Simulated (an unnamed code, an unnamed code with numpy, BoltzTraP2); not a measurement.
# Band extrema and thermoelectric coefficients of NaCl, part 2 of 2

Aim: where do the bands of NaCl have their extrema, how heavy are electrons and holes, and what Seebeck coefficient follows?

unnamed code; DFT PBEsol, scalar-relativistic, plane waves, PAW.

So far, gap on the ground-state mesh (eV): step 2 (a first look on a coarse mesh) 3.84; step 3 (relaxing cell and atoms, smearing width 0.02 eV) 3.99. The relaxed cell has a = 3.447 Å (conventional setting).

**5. Band mesh and path**

Transport needs the bands over the whole zone. They are solved at fixed density on 20×20×20 points, with empty bands.

Input file input.yaml:

```yaml
crystal:
  lattice:
    - [3.4471502297, 0.0, 0.0]
    - [0.0, 3.4471502297, 0.0]
    - [0.0, 0.0, 3.4471502297]
  atoms:
    - { symbol: Na, position: [0.0, 0.0, 0.0] }
    - { symbol: Cl, position: [0.5, 0.5, 0.5] }
kpoints:
  mp_grid: { grid: [6, 6, 6] }
  band_path:
    path:
      - [[0.0, 0.0, 0.0], [0.0, 0.5, 0.0], [0.5, 0.5, 0.0], [0.0, 0.0, 0.0], [0.5, 0.5, 0.5], [0.0, 0.5, 0.0]]
      - [[0.5, 0.5, 0.5], [0.5, 0.5, 0.0]]
    npoints: 8
hamiltonian:
  xc: pbesol
scf:
  occupations: { method: gaussian, width: 0.01 }
  n_extra_bands: 8
output:
  eigenvalues: true
  boltztrap: { nscf_kmesh: [20, 20, 20] }
checkpoint:
  read: start.run
  write: ck
  compress: false
  write_wavefunctions: false
  write_every: 100000
```

On the command line:

```
dft run input.yaml --threads 2 --pin off --max-ram 5120MiB --backend cpu --events-out ev --progress --plain --runs-dir out
```

Numbers of over 12 decimals in the logs are rounded to 6 here.

The log of the run:

```text
Warning: checkpoint.read: basis.xc_grid differs: saved 2, current 1 (points along each axis for each point of the dense box; where the key is left out runs that use forces, runs that use the stress, dielectric runs by a finite field, finite-displacement phonons, runs of phonons.displacement_patterns under a GGA or a meta-GGA, phonons by method: dfpt, dielectric runs by the response, runs on support functions, runs on [...]
[...]
Crystal: 2 atoms, lattice volume = 40.962 Å³
Basis set: ecut = 420 eV, 799 PW (Γ)
Bands: 16, of which v1, the nominal top of the filled ones, is band 8 counted from 1 (7 counted from 0)
Symmetry: 48 space group operations
[...]
k-points: 20 of 216
[...]
SCF iter   3: F=-2540.016874 eV  HF=-2540.016874 eV  |F-HF|=4.29e-10  |Δ(HF+E_count)|=  7.72e-10  Δρ=1.72e-6  dr2=3.61e-10  ethr=8.67e-12  ⟨swp⟩=1.0  Hψ=779  notcnv=0
SCF 1 converged in 3 iterations: F = -2540.016874 eV  dr2 = 3.61e-10
[...]
NSCF: frozen V_eff on 50 k-points
[...]
SCF converged after 3 iterations
Free energy (F): -2540.016874 eV
[...]
Internal energy: -2540.016874 eV  (E = F + TS)
E sigma→0 (E₀):  -2540.016874 eV
Fermi energy:    4.715508 eV
[...]
--- Band table (eV; the first three rows and the last of 20) ---
  k-point 0: bands = [... 4 lower, -10.8223, 2.1776, 2.1776, 2.1776, 6.7127, 11.0042, 11.0042, 18.3574, ... 4 higher]
  k-point 1: bands = [... 4 lower, -10.7255, 1.3056, 2.2388, 2.2388, 7.4674, 11.3121, 11.6382, 16.5365, ... 4 higher]
  k-point 2: bands = [... 4 lower, -10.5196, 0.0296, 2.3665, 2.3665, 8.7378, 12.0722, 12.1702, 15.0105, ... 4 higher]
  k-point 19: bands = [... 4 lower, -9.7943, 0.6883, 0.6883, 0.6883, 9.6419, 9.6419, 9.6419, 14.7725, ... 4 higher]
```

Wall time 2.3 s (2 threads of Arm Neoverse V2, shared host); peak memory 0.31 GiB; 4.4 s of CPU time.

The electronic bands at the labelled points (eV, zero at the Fermi level of the run; v1 is the highest filled band, c1 the lowest empty one):

```tsv
point	v3	v2	v1	c1	c2	c3
Γ	-2.54	-2.54	-2.54	2.00	6.29	6.29
halfway	-4.10	-2.41	-2.41	3.38	6.97	7.33
X	-5.21	-2.28	-2.28	4.88	6.82	8.23
halfway	-4.88	-3.52	-2.14	4.90	6.25	8.90
M	-4.48	-4.48	-2.00	3.39	7.76	9.18
halfway	-3.99	-3.65	-2.28	4.47	6.67	8.23
Γ	-2.54	-2.54	-2.54	2.00	6.29	6.29
halfway	-3.82	-3.47	-3.47	5.08	7.28	7.28
R	-4.03	-4.03	-4.03	4.93	4.93	4.93
halfway	-4.59	-3.39	-3.26	5.01	6.24	6.94
X	-5.21	-2.28	-2.28	4.88	6.82	8.23
jump to R	-4.03	-4.03	-4.03	4.93	4.93	4.93
halfway	-4.26	-4.26	-3.12	4.03	6.34	6.34
M	-4.48	-4.48	-2.00	3.39	7.76	9.18
```

The electronic bands as a text plot (rows in eV, shown from -5.2 to 4.9 only):

```
    4.7 |      ++   +      +               +++++++++     +++
    4.3 |     +           + ++        ++                    +
    3.9 |    +       +        +                              ++
    3.4 |   +         ++++           +                         ++
    3.0 |  +                   +
    2.6 | +
    2.2 |+                      +++++
    1.8 |
    1.3 |
    0.9 |
    0.5 |
    0.1 |
   -0.4 |
   -0.8 |
   -1.2 |
   -1.6 |
   -2.0 |         **********                                    *
   -2.5 |*********          *********                 ****     *
   -2.9 |**       **           *** ***               ***      *
   -3.3 |           *         **     *****          *       **
   -3.7 |  *                ***       *******    ***       *
   -4.2 |   *        *    ****            **********      *****
   -4.6 |    *       ******                         *          **
   -5.0 |     *******                                *****
         Γ      X      M          Γ            R        X|R     M
```

On this path the gap is indirect, 3.99 eV, with the valence top at M and the conduction bottom at Γ. The least direct gap is 4.54 eV.

**6. Curvature at the band edges**

Central differences along 13 directions give the curvature at each extremum. Two step lengths are used, which the caption names.

input.yaml, the sections that differ from step 5:

```yaml
kpoints:
  mp_grid: { grid: [6, 6, 6] }
output:
  eigenvalues: true
  eigenstates:
    kpoints:
      - [0.0, 0.0, 0.0]
      - [0.004389048, 0.0, 0.0]
      - [0.0, 0.004389048, 0.0]
      - [0.0, 0.0, 0.004389048]
      - [0.003103526, 0.003103526, 0.0]
      - [0.003103526, -0.003103526, 0.0]
      - [0.003103526, 0.0, 0.003103526]
      - [0.003103526, 0.0, -0.003103526]
      [... 98 more points cut here ...]
# crystal, hamiltonian, scf, checkpoint: as in step 5
```

The log of the run:

```text
[...]
Crystal: 2 atoms, lattice volume = 40.962 Å³
Basis set: ecut = 420 eV, 799 PW (Γ)
Bands: 16, of which v1, the nominal top of the filled ones, is band 8 counted from 1 (7 counted from 0)
Symmetry: 48 space group operations
[...]
k-points: 20 of 216
[...]
SCF iter   3: F=-2540.016874 eV  HF=-2540.016874 eV  |F-HF|=4.29e-10  |Δ(HF+E_count)|=  7.72e-10  Δρ=1.72e-6  dr2=3.61e-10  ethr=8.67e-12  ⟨swp⟩=1.0  Hψ=779  notcnv=0
SCF 1 converged in 3 iterations: F = -2540.016874 eV  dr2 = 3.61e-10
[...]
SCF converged after 3 iterations
Free energy (F): -2540.016874 eV
[...]
Internal energy: -2540.016874 eV  (E = F + TS)
E sigma→0 (E₀):  -2540.016874 eV
Fermi energy:    4.715508 eV
[...]
--- Band table (eV; the first three rows and the last of 20) ---
  k-point 0: bands = [... 4 lower, -10.8223, 2.1776, 2.1776, 2.1776, 6.7127, 11.0042, 11.0042, 18.3574, ... 4 higher]
  k-point 1: bands = [... 4 lower, -10.7255, 1.3056, 2.2388, 2.2388, 7.4674, 11.3121, 11.6382, 16.5365, ... 4 higher]
  k-point 2: bands = [... 4 lower, -10.5196, 0.0296, 2.3665, 2.3665, 8.7378, 12.0722, 12.1702, 15.0105, ... 4 higher]
  k-point 19: bands = [... 4 lower, -9.7943, 0.6883, 0.6883, 0.6883, 9.6419, 9.6419, 9.6419, 14.7725, ... 4 higher]
```

It took 1.1 s on 2 threads; peak memory 0.26 GiB; 2.1 s of CPU time.

Numbers from this step:

| Quantity | Value |
| --- | --- |
| gap | 3.994 eV |
| least direct gap at the extrema | 4.535 eV |

Principal masses from central differences at 0.008 and 0.03 1/Å; none where several bands meet, where no mass tensor could be fitted or where the gap at the point is too small for a parabola. Band extrema:

```tsv
band	point	k1	k2	k3	valleys in the zone	degeneracy	E - E_VBM (eV)	direct gap there (eV)	m1 (m_e)	m2 (m_e)	m3 (m_e)	DOS mass of one valley (m_e)	conductivity mass (m_e)	non-parabolicity (1/eV)
conduction	Γ	0	0	0	1	1	3.994	4.535	0.358	0.358	0.358	0.358	0.358	-
valence	M	0	-0.5	-0.5	3	1	0	5.39	0.494	4.23	4.23	2.07	1.2	-
```

Cartesian directions of the cell. Directional masses, by row:

```tsv
band	point	branch from the edge	offset from the edge (eV)	m along 100 (m_e)	m along 010 (m_e)	m along 001 (m_e)	m along 110 (m_e)	m along 101 (m_e)	m along 011 (m_e)	m along 111 (m_e)
conduction	Γ	1	0	0.358	0.358	0.358	0.358	0.358	0.358	0.358
valence	M	1	0	0.494	4.23	4.23	0.886	0.886	4.23	1.2
```

Band alignment, in eV, zero at the valence-band maximum:

```tsv
	energy (eV)
conduction Γ	3.99
valence M	0.00
```

The refined gap is 3.994 eV, within a few meV of the value on the ground-state mesh.

**7. Boltzmann transport at constant relaxation time**

Boltzmann transport with one relaxation time: doping only moves the chemical potential, and τ drops out of the Seebeck and Hall coefficients.

This step: DFT PBEsol, scalar-relativistic, plane waves, PAW (unnamed code with numpy post-processing).

This step gave:

| Property | Result |
| --- | --- |
| hole density-of-states mass at 300 K | 4.47 m_e, all valleys |
| electron density-of-states mass at 300 K | 0.363 m_e, all valleys; rough where light |
| gap used | 3.994 eV |

Rigid bands, constant relaxation time; rows that the mesh does not resolve are left out; x, y and z agree. Transport, by row, the first 40 of 47 rows:

```tsv
T (K)	doping (cm^-3, + holes)	mu - E_VBM (eV)	S x (uV/K)	sigma/tau x (1/(Ω m s))	kappa_e/tau x (W/(m K s))	S² sigma/tau x (W/(m K² s))	R_H, B along z (cm³/C)	Lorenz number (1e-8 V²/K²)	conductivity mass (m_e)	minority/majority carriers	mean S with tau ~ 1/DOS (uV/K)
300	-1.00e21	4.828	-12.8	5.44e19	3.98e14	8.97e9	-0.00614	2.44	0.518	1.90e-82	-5.1
300	-3.00e20	4.406	-25.9	1.94e19	1.41e14	1.30e10	-0.0207	2.41	0.435	7.70e-75	-12.9
300	-1.00e20	4.2	-51.3	7.08e18	4.96e13	1.86e10	-0.0624	2.33	0.398	6.60e-71	-29.3
300	-3.00e19	4.083	-104.6	2.23e18	1.43e13	2.44e10	-0.208	2.13	0.379	2.00e-68	-75.2
300	-1.00e19	4.026	-176.7	7.55e17	4.49e12	2.36e10	-0.625	1.98	0.373	5.60e-67	-139.3
300	-3.00e18	3.984	-270.9	2.28e17	1.30e12	1.68e10	-2.08	1.89	0.37	9.50e-66	-229
300	-1.00e18	3.952	-362.7	7.64e16	4.27e11	1.00e10	-6.23	1.86	0.369	9.60e-65	-319.3
300	-1.00e17	3.891	-559.8	7.65e15	4.25e10	2.40e9	-62.3	1.85	0.368	1.00e-62	-515.6
300	1.00e17	0.2009	888.6	2.28e15	1.32e10	1.80e9	28.3	1.92	1.23	1.00e-62	836.7
300	1.00e18	0.1413	690.2	2.28e16	1.32e11	1.09e10	2.83	1.93	1.23	1.00e-64	638.3
300	3.00e18	0.1129	595.6	6.86e16	3.96e11	2.43e10	0.942	1.93	1.23	1.10e-65	543.8
300	1.00e19	0.0815	492.1	2.28e17	1.32e12	5.53e10	0.283	1.93	1.23	1.00e-66	440.4
300	3.00e19	0.0523	398.2	6.85e17	3.98e12	1.09e11	0.0941	1.94	1.23	1.10e-67	346.8
300	1.00e20	0.0186	296.9	2.28e18	1.34e13	2.01e11	0.0281	1.96	1.24	8.90e-69	246.7
300	3.00e20	-0.0169	209.1	6.82e18	4.13e13	2.98e11	0.00926	2.02	1.24	7.50e-70	161.6
300	1.00e21	-0.0711	126.2	2.24e19	1.46e14	3.57e11	0.00267	2.17	1.26	2.80e-71	84.3
600	-1.00e21	4.824	-25.5	5.42e19	7.85e14	3.54e10	-0.00614	2.41	0.519	2.20e-41	-9.6
600	-3.00e20	4.4	-51.4	1.93e19	2.69e14	5.11e10	-0.0207	2.32	0.438	2.70e-37	-27.2
600	-1.00e20	4.189	-97.3	6.99e18	9.01e13	6.61e10	-0.0624	2.15	0.403	4.70e-35	-62.5
600	-3.00e19	4.059	-174.2	2.18e18	2.57e13	6.61e10	-0.208	1.97	0.388	1.90e-33	-132.6
600	-1.00e19	3.981	-259.5	7.35e17	8.33e12	4.95e10	-0.625	1.89	0.383	2.60e-32	-214.7
600	-3.00e18	3.912	-359.7	2.22e17	2.47e12	2.87e10	-2.08	1.86	0.381	3.40e-31	-313.4
600	-1.00e18	3.852	-453.3	7.40e16	8.19e11	1.52e10	-6.25	1.85	0.381	3.20e-30	-406.5
600	-1.00e17	3.732	-651.3	7.40e15	8.18e10	3.14e9	-62.5	1.84	0.381	3.20e-28	-604.3
600	1.00e17	0.4596	991.2	2.22e15	2.72e10	2.18e9	25.5	2.04	1.27	3.20e-28	927.5
600	1.00e18	0.3405	792.8	2.22e16	2.72e11	1.39e10	2.55	2.04	1.27	3.20e-30	729
600	3.00e18	0.2837	698.1	6.66e16	8.15e11	3.25e10	0.849	2.04	1.27	3.60e-31	634.4
600	1.00e19	0.2213	594.5	2.22e17	2.72e12	7.84e10	0.255	2.04	1.27	3.20e-32	530.8
600	3.00e19	0.164	500.1	6.66e17	8.16e12	1.66e11	0.0848	2.04	1.27	3.60e-33	436.5
600	1.00e20	0.1001	397.4	2.22e18	2.73e13	3.50e11	0.0253	2.05	1.27	3.10e-34	334
600	3.00e20	0.0388	305.6	6.63e18	8.23e13	6.19e11	0.00836	2.07	1.27	3.20e-35	242.8
600	1.00e21	-0.0386	211.3	2.19e19	2.79e14	9.79e11	0.00242	2.12	1.29	2.10e-36	150.3
900	-3.00e20	4.389	-75.8	1.91e19	3.82e14	1.10e11	-0.0207	2.23	0.443	1.30e-24	-42.4
900	-1.00e20	4.169	-135.1	6.85e18	1.26e14	1.25e11	-0.0624	2.04	0.412	6.50e-23	-92.9
900	-3.00e19	4.02	-222.1	2.12e18	3.64e13	1.05e11	-0.208	1.91	0.398	1.50e-21	-174.9
900	-1.00e19	3.918	-311.3	7.14e17	1.20e13	6.92e10	-0.625	1.86	0.394	1.70e-20	-262.3
900	-3.00e18	3.819	-413.1	2.15e17	3.56e12	3.67e10	-2.08	1.84	0.393	2.00e-19	-363.3
900	-1.00e18	3.732	-507.2	7.18e16	1.19e12	1.85e10	-6.25	1.84	0.393	1.80e-18	-457.2
900	-1.00e17	3.552	-705.3	7.18e15	1.18e11	3.57e9	-62.5	1.83	0.392	1.90e-16	-655.3
900	1.00e17	0.7433	1053	2.15e15	3.73e10	2.38e9	22.4	1.93	1.31	1.90e-16	986.5
```

Mean of the diagonal. The Seebeck coefficient by p-type doping:

```tsv
p-type doping (cm^-3)	300 K (μV/K)	600 K (μV/K)	900 K (μV/K)
1.0e17	889	991	1053
1.0e18	690	793	855
3.0e18	596	698	760
1.0e19	492	594	657
3.0e19	398	500	562
1.0e20	297	397	459
3.0e20	209	306	366
1.0e21	126	211	267
```

The density of states by energy, zero at the valence-band maximum; read off at these points:

```tsv
energy (eV)	density of states (states/eV/cell)
-1.500	1.70
-1.250	1.71
-1.000	1.76
-0.750	2.01
-0.500	2.98
-0.380	3.05
-0.250	2.17
0.000	0.173
0.250	0
0.500	0
0.750	0
1.000	0
1.250	0
1.500	0
1.750	0
2.000	0
2.250	0
2.500	0
2.750	0
3.000	0
3.250	0
3.500	0
3.750	0
4.000	0.00450
4.250	0.0360
4.500	0.057
4.750	0.0747
5.000	0.107
5.250	0.143
```

Settings: bands on 20×20×20 points, 1851 star functions (5 a point), sums on 112×112×112; no shift of the gap.

The thermal density-of-states mass of electrons, 0.36 mₑ, agrees with 0.36 mₑ from the curvature and the valley count.

**8. The same bands in BoltzTraP2**

BoltzTraP2 reads the same dense bands, as an independent check.

This step: DFT PBEsol, scalar-relativistic, plane waves, PAW; rigid bands, constant relaxation time (BoltzTraP2 26.3.1).

On the command line:

```
btp2 -vv -n 2 interpolate -m 5 -e -0.2 -E 0.2 boltztrap.boltztrap
btp2 -vv -n 2 integrate interpolation.bt2 300:801:250
```

The log of the run:

```text
[... loader messages cut ...]
INFO    │ successfully loaded a VASP calculation
INFO    │ Fermi energy: 0.173292
INFO    │ Number of independent second-order linear response tensors: 1
INFO    │ Nvalence (before BANDANA) = 16.0
INFO    │ BANDANA output
INFO    │ 5 -0.018305 0.080025 True
INFO    │ 6 0.00880771 0.089426 True
INFO    │ 7 0.025296 0.099896 True
INFO    │ 8 0.246686 0.386352 True
INFO    │ 9 0.354334 0.474040 True
INFO    │ 10 0.354334 0.510789 True
INFO    │ Nvalence (after BANDANA chops off low and high lying bands) = 6.0
INFO    │ there are 286 irreducible k points in the input
INFO    │ 1430 irreducible k points have been requested
INFO    │ 48 unique rotations
INFO    │ 68640 total k points in the sphere
INFO    │ 1755 irreducible k points have been generated
INFO    │ the interpolation took 0.637 s
INFO    │ about to save the results to <dir>
INFO    │ saving the results took 0.087 s
INFO    │ successfully loaded a BT2 calculation
INFO    │ Fermi energy: 0.173292
INFO    │ sucessfully loaded interpolation.bt2
INFO    │ rebuilding the bands took 0.556 s
INFO    │ computing the DOS took 0.345 s
INFO    │ smoothing the DOS took 0.000717 s
INFO    │ Temperatures: [300. 550. 800.]
INFO    │ Fermi level from DFT: 0.173292
INFO    │ Refined Fermi level: 0.173122
INFO    │ Intrinsic chemical potential for each T: [0.17312176 0.17312176 0.17312176]
INFO    │ Chemical potentials: [0.00526913 0.00574396 0.00621879 ... 0.48627258 0.48674741 0.48722224]
INFO    │ computing the FD moments took 0.304 s
INFO    │ trace output file: interpolation.trace
INFO    │ conductivity/seebeck output file: interpolation.condtens
INFO    │ Hall coefficient output file: interpolation.halltens
INFO    │ JSON output file: interpolation.btj
```

Wall time 5.4 s (2 threads); peak memory 0.5 GiB; 6 s of CPU time.

Resolved: 1.6 or more steps of the interpolation mesh to the thermal or Fermi wavevector, and some 400 points in the thermal shell; interpolated between the rows of .condtens and .halltens to the stated doping; x, y and z agree. Transport, by row:

```tsv
T (K)	doping (cm^-3, + holes)	mu - E_VBM (eV)	S x (uV/K)	sigma/tau x (1/(Ω m s))	kappa_e/tau x (W/(m K s))	R_H xyz, B along z (cm³/C)	resolved by the mesh
300	-1.00e21	4.829	-18.5	5.46e19	3.88e14	-0.00615	yes
300	-3.00e20	4.407	-31	1.93e19	1.39e14	-0.0209	no
300	-1.00e20	4.201	-51.6	7.60e18	4.80e13	-0.0582	no
300	-3.00e19	4.088	-108.6	2.24e18	1.50e13	-0.207	no
300	-1.00e19	4.03	-180.1	7.47e17	4.51e12	-0.632	no
300	-1.00e18	3.954	-366.7	6.99e16	4.32e11	-6.82	no
300	1.00e18	0.1415	690.4	2.28e16	1.30e11	2.85	yes
300	1.00e19	0.0817	492.3	2.28e17	1.31e12	0.284	yes
300	3.00e19	0.0525	398.2	6.84e17	3.96e12	0.0945	yes
300	1.00e20	0.0187	296.6	2.28e18	1.34e13	0.0281	yes
300	3.00e20	-0.0168	208.5	6.81e18	4.17e13	0.00925	yes
300	1.00e21	-0.0714	127.1	2.25e19	1.46e14	0.00265	yes
550	-1.00e21	4.825	-25.6	5.40e19	7.26e14	-0.00617	yes
550	-3.00e20	4.402	-48	1.92e19	2.49e14	-0.0209	yes
550	-1.00e20	4.193	-88.6	7.22e18	8.25e13	-0.0606	no
550	-3.00e19	4.069	-168.5	2.23e18	2.39e13	-0.204	no
550	-1.00e19	3.994	-253.2	7.42e17	7.77e12	-0.621	yes
550	-1.00e18	3.874	-446.8	7.34e16	7.61e11	-6.32	yes
550	1.00e18	0.3054	779	2.23e16	2.48e11	2.59	yes
550	1.00e19	0.196	581	2.23e17	2.50e12	0.259	yes
550	3.00e19	0.1434	486.6	6.70e17	7.51e12	0.0863	yes
550	1.00e20	0.0846	384	2.23e18	2.51e13	0.0258	yes
550	3.00e20	0.0276	292.6	6.68e18	7.60e13	0.0085	yes
550	1.00e21	-0.0456	199.5	2.21e19	2.59e14	0.00245	yes
800	-1.00e21	4.82	-34.9	5.40e19	1.04e15	-0.00615	yes
800	-3.00e20	4.394	-68.2	1.91e19	3.48e14	-0.0208	yes
800	-1.00e20	4.178	-122.2	7.00e18	1.14e14	-0.0615	yes
800	-3.00e19	4.038	-209.7	2.18e18	3.25e13	-0.204	yes
800	-1.00e19	3.944	-298.9	7.30e17	1.06e13	-0.617	yes
800	-1.00e18	3.777	-494.7	7.29e16	1.05e12	-6.21	yes
800	1.00e18	0.4879	837.1	2.18e16	3.42e11	2.34	yes
800	1.00e19	0.329	639	2.18e17	3.45e12	0.233	yes
800	3.00e19	0.2529	544.5	6.52e17	1.04e13	0.0777	yes
800	1.00e20	0.1686	441.4	2.17e18	3.46e13	0.0232	yes
800	3.00e20	0.0892	348.6	6.51e18	1.04e14	0.00767	yes
800	1.00e21	-0.0059	251	2.15e19	3.46e14	0.00222	yes
```

Where its mesh resolves the carriers it lies within 6 µV/K of the own sums, in the mean over directions.

**9. Transport again, with the gap or the interpolation changed**

Another number of star functions tests whether the interpolation has settled.

This step: DFT PBEsol, scalar-relativistic, plane waves, PAW (unnamed code with numpy post-processing).

Numbers from this step:

* hole density-of-states mass at 300 K: 4.46 m_e, all valleys
* electron density-of-states mass at 300 K: 0.358 m_e, all valleys; rough where light

Mean of the diagonal. The Seebeck coefficient by n-type doping:

```tsv
n-type doping (cm^-3)	300 K (μV/K)	600 K (μV/K)	900 K (μV/K)
1.0e17	-559	-652	-706
1.0e18	-362	-454	-508
3.0e18	-271	-361	-414
1.0e19	-	-261	-312
3.0e19	-	-176	-223
1.0e20	-51.5	-97.5	-135
3.0e20	-25.9	-51.1	-75.6
1.0e21	-11.8	-25.5	-
```

Mean of the diagonal. Seebeck coefficient against p-type doping:

```tsv
p-type doping (cm^-3)	300 K (μV/K)	600 K (μV/K)	900 K (μV/K)
1.0e17	889	991	1054
1.0e18	690	793	855
3.0e18	596	698	760
1.0e19	492	595	657
3.0e19	398	500	562
1.0e20	297	398	459
3.0e20	209	306	366
1.0e21	126	211	267
```

Settings: bands on 20×20×20 points, 424 star functions (1 a point), sums on 70×70×70; no shift of the gap.

For p-type 1e18 cm⁻³ at 900 K the Seebeck coefficient goes from 855 to 855 µV/K.

**10. Outcome**

| Quantity | Value |
| --- | --- |
| gap | 3.994 eV, indirect |
| valence-band maximum | M |
| conduction-band minimum | Γ |
| electron masses (mₑ) | 0.358, 0.358, 0.358 |
| hole masses (mₑ) | 0.494, 4.23, 4.23 |
| hole valleys | 3 |
| Seebeck coefficient at 300 K, n-type 1e19 cm⁻³ (x, y, z) | -177, -177, -177 µV/K |
| Seebeck coefficient at 300 K, p-type 1e19 cm⁻³ (x, y, z) | 492, 492, 492 µV/K |

**Reading.** NaCl has an indirect gap of 3.99 eV at this level, from M to Γ, with conductivity masses of 0.36 mₑ (from the curvature) for electrons and 1.2 mₑ for holes. The conduction valley is nearly isotropic. At 1e20 cm⁻³ and 300 K the power factor over τ is larger for holes, by a factor of 11; equal relaxation times are assumed, which favours heavy bands. BoltzTraP2 and the finer own interpolation differ by 0 µV/K in the median over 7 shared points, 6 at most. Between 1e17 and 1e18 cm⁻³ the Seebeck coefficient of holes falls by 198 µV/K, the (k/e) ln 10 = 198 µV/K a decade of a non-degenerate gas. Holes in wide-gap halides tend to trap themselves and hop, and such crystals are hard to dope, so the p-type rows are formal. Semilocal functionals usually give gaps that are too small, and light masses that are too light along with them. An elastic constant combination is negative: this structure is mechanically unstable.

[Launcher and loader lines and one remark on files are left out of these logs.]

[Logs are printed without paths, hosts, clocks, repeated set-up lines and the standing remarks that a program may print on its own settings, such as how far it seeks lower states.]

[Hosts, paths, dates, database ids (printed as entryN), source tags and the programs' standing remarks are cut or masked in the printed files.]
